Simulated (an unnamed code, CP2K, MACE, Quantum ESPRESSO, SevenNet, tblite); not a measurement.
# How stiff is fluorite-type NbH2, an end member of the NbH2–ScH2 series (96 atoms)? Programs compared

How stiff is fluorite-type NbH2, an end member of the NbH2–ScH2 series (96 atoms) under an even change of volume, and do other programs and learned potentials give the same pressure and slope as plane waves?

The results are calculated values.

### Step 1. Set-up

The cell holds 96 atoms (32 Nb and 64 H), with edges of 9.13, 9.13 and 9.13 Å. Recipe: fluorite-type NbH2, 2 x 2 x 2 conventional cells, 0 of 32 Nb sites given to Sc at random (x = 0.000), lattice by Vegard's rule (a = 4.563 Å); every coordinate displaced by a Gaussian of 0.02 Å. Then the atoms were relaxed with MACE MP-0b3 medium in the fixed cell.

Bonds by pair of elements; cutoffs follow the first minimum of g(r), held within bounds set by covalent radii, and pairs that aren't listed don't count as bonded:

```
pair A-B  cutoff (Å)  bonds  mean length (Å)  spread (Å)  shortest (Å)  B about A  A about B
    H-Nb        2.38    256             1.98       0.002          1.97          4          8
```

### Step 2. The reference input

Quantum ESPRESSO 7.5: Kohn-Sham DFT, PBE, SSSP efficiency 1.3.0 pseudopotentials, plane waves. Its input, pw.in, for the unchanged cell:

```
&control
  calculation = 'scf'
  pseudo_dir = './pseudo'
  outdir = './tmp'
  disk_io = 'none'
  tprnfor = .true.
  tstress = .true.
/
&system
  ibrav = 0
  nat = 96
  ntyp = 2
  ecutwfc = 45
  ecutrho = 360
  nosym = .true.
  occupations = 'smearing'
  smearing = 'fd'
  degauss = 0.003675
/
&electrons
  conv_thr = 4.8e-07
  electron_maxstep = 100
  mixing_beta = 0.2
  mixing_mode = 'local-TF'
  diagonalization = 'david'
/
ATOMIC_SPECIES
Nb 92.906 Nb.upf
H 1.008 H.upf
CELL_PARAMETERS angstrom
9.12600 0.00000 0.00000
0.00000 9.12600 0.00000
0.00000 0.00000 9.12600
ATOMIC_POSITIONS crystal
Nb 0.99964 0.99941 0.00091
H 0.12493 0.12519 0.12504
H 0.37624 0.37500 0.37439
Nb 0.99963 0.24958 0.25035
[... 90 atom lines left out ...]
H 0.87516 0.87497 0.62558
H 0.62383 0.62530 0.87473
K_POINTS gamma
```

```console
$ OMP_NUM_THREADS=1 mpirun -np 2 pw.x -in pw.in > output.txt
```

Wall time 2.5 min (2 MPI ranks of Arm Neoverse V2, shared host); peak memory 1.7 GiB.

It converged with an r.m.s. force component of 0.026 eV/Å and a pressure of 2.8 GPa.

### Step 3. The levels

Every level solves the same cells as single points. CPU time is summed over a level's finished runs, on a host shared with the other runs, so it is rough; the force column is the median over cells of the r.m.s. difference of force components from the reference.

| level | basis or training data | k-points | runs finished | CPU time | peak memory (GiB) | force difference (meV/Å) |
| --- | --- | --- | --- | --- | --- | --- |
| QE, PBE | plane waves, SSSP efficiency, 45/360 Ry | Γ | 3 of 3 | 15 min | 1.7 | reference |
| CP2K double zeta, PBE | DZVP-UZH, GTH-PBE potentials, 600 Ry | Γ | 3 of 3 | - | - | 0.73 |
| tblite GFN1-xTB | tight binding with its own dispersion term | Γ | 3 of 3 | - | - | 25 |
| MACE MP-0b3 medium | trained on PBE(+U) plane-wave data | - | 3 of 3 | - | - | 28 |
| SevenNet 0 | trained on PBE(+U) plane-wave data | - | 3 of 3 | - | - | 29 |

The reference's own r.m.s. force component runs from 24 to 28 meV/Å over these cells. MACE MP-0b3 medium relaxed the atoms, so in the cells that it relaxed its own forces are small, and its entry isn't an independent test there.

### Step 4. Pressure against volume

The cell is scaled evenly with fractional positions held. The unchanged volume is 7.917 Å³ an atom. Pressures in GPa:

```
                level   -3 %      0   +3 %
              QE, PBE   8.87   2.83  -2.35
CP2K double zeta, PBE  11.42   5.15  -0.25
      tblite GFN1-xTB  -6.86  -8.13  -9.15
   MACE MP-0b3 medium   7.46   0.76  -5.12
           SevenNet 0   9.23   2.08  -5.28
```

Energy less that of the unchanged cell at the same level, in meV an atom:

```
                level    -3 %   +3 %
              QE, PBE    9.36  -1.15
CP2K double zeta, PBE   12.17  -3.53
      tblite GFN1-xTB  -11.16  12.87
   MACE MP-0b3 medium    5.98   3.33
           SevenNet 0    8.40   2.39
```

### Step 5. Moduli

From the three volumes nearest the unchanged one: B from the slope of pressure against ln V and from the curvature of the energy, the pressure that the slope of the energy implies, and the volume change at which the printed pressure crosses zero (a dash if it doesn't within the range).

```
                level  B from pressures (GPa)  B from energies (GPa)  printed pressure (GPa)  pressure from energies (GPa)  zero pressure at (%)
              QE, PBE                   187.1                  184.7                    2.83                          3.54                  +1.6
CP2K double zeta, PBE                   194.6                  194.2                    5.15                          5.29                  +2.9
      tblite GFN1-xTB                    38.1                   38.5                   -8.13                         -8.11                     -
   MACE MP-0b3 medium                   209.7                  209.3                    0.76                          0.90                  +0.4
           SevenNet 0                   241.7                  242.4                    2.08                          2.03                  +0.8
```

As a check by hand on the reference: from -3 to +3 % the pressure falls by 11.22 GPa while ln V grows by 0.0600, a ratio of 187.0 GPa.

### Step 6. What came out

The plane-wave reference (PBE) gives a bulk modulus of 187.1 GPa from its pressures, at a volume where its pressure is 2.83 GPa; that pressure crosses zero at +1.6 %. Other programs at PBE: CP2K double zeta, PBE 194.6 GPa (+4 %); its pressure lies +2.32 GPa from the reference's. Learned potentials: MACE MP-0b3 medium 209.7 GPa (+12 %) and SevenNet 0 241.7 GPa (+29 %); their pressures lie -2.07 to -0.75 GPa from the reference's.

Tight binding: tblite GFN1-xTB 38.1 GPa (-80 %); its pressure lies -10.96 GPa from the reference's. The moduli are read at one volume but at unlike pressures, and a cell under tension is as a rule softer than one under compression. Moduli from the energies run from 38 to 242 GPa, within 10 % of those from pressures.

Caveats: Atoms are held in fractional coordinates, so these moduli are upper bounds to relaxed ones. Three points at finite strain give rough moduli, at the given volume rather than at zero pressure. Pressures at a fixed plane-wave cutoff or in a small atom-centred basis hold some basis error. The reference samples only Γ, in a cell whose shortest periodic width is 9 Å. The reference isn't exact: its cutoffs and mesh weren't converged further here. The learned potentials mimic data converged in k, so the sampling error of the reference's coarse mesh counts against them here, while programs on the same mesh share it. The reference's 45/360 Ry lie under the cutoffs that SSSP recommends for H (60/480 Ry). CP2K warns in some runs that its smearing reaches the highest orbitals computed, so too few empty orbitals were added. Spin–orbit coupling is left out. The reference has no spin polarisation, so local moments can't form. Where levels are smeared, the DFT runs use Fermi–Dirac occupations at 580 K (0.05 eV), and energies are free energies.

[Logs are printed without paths, hosts, clocks, repeated set-up lines and the standing remarks that a program may print on its own settings, such as how far it seeks lower states.]

[Hosts, paths, dates, database ids (printed as entryN), source tags and the programs' standing remarks are cut or masked in the printed files.]
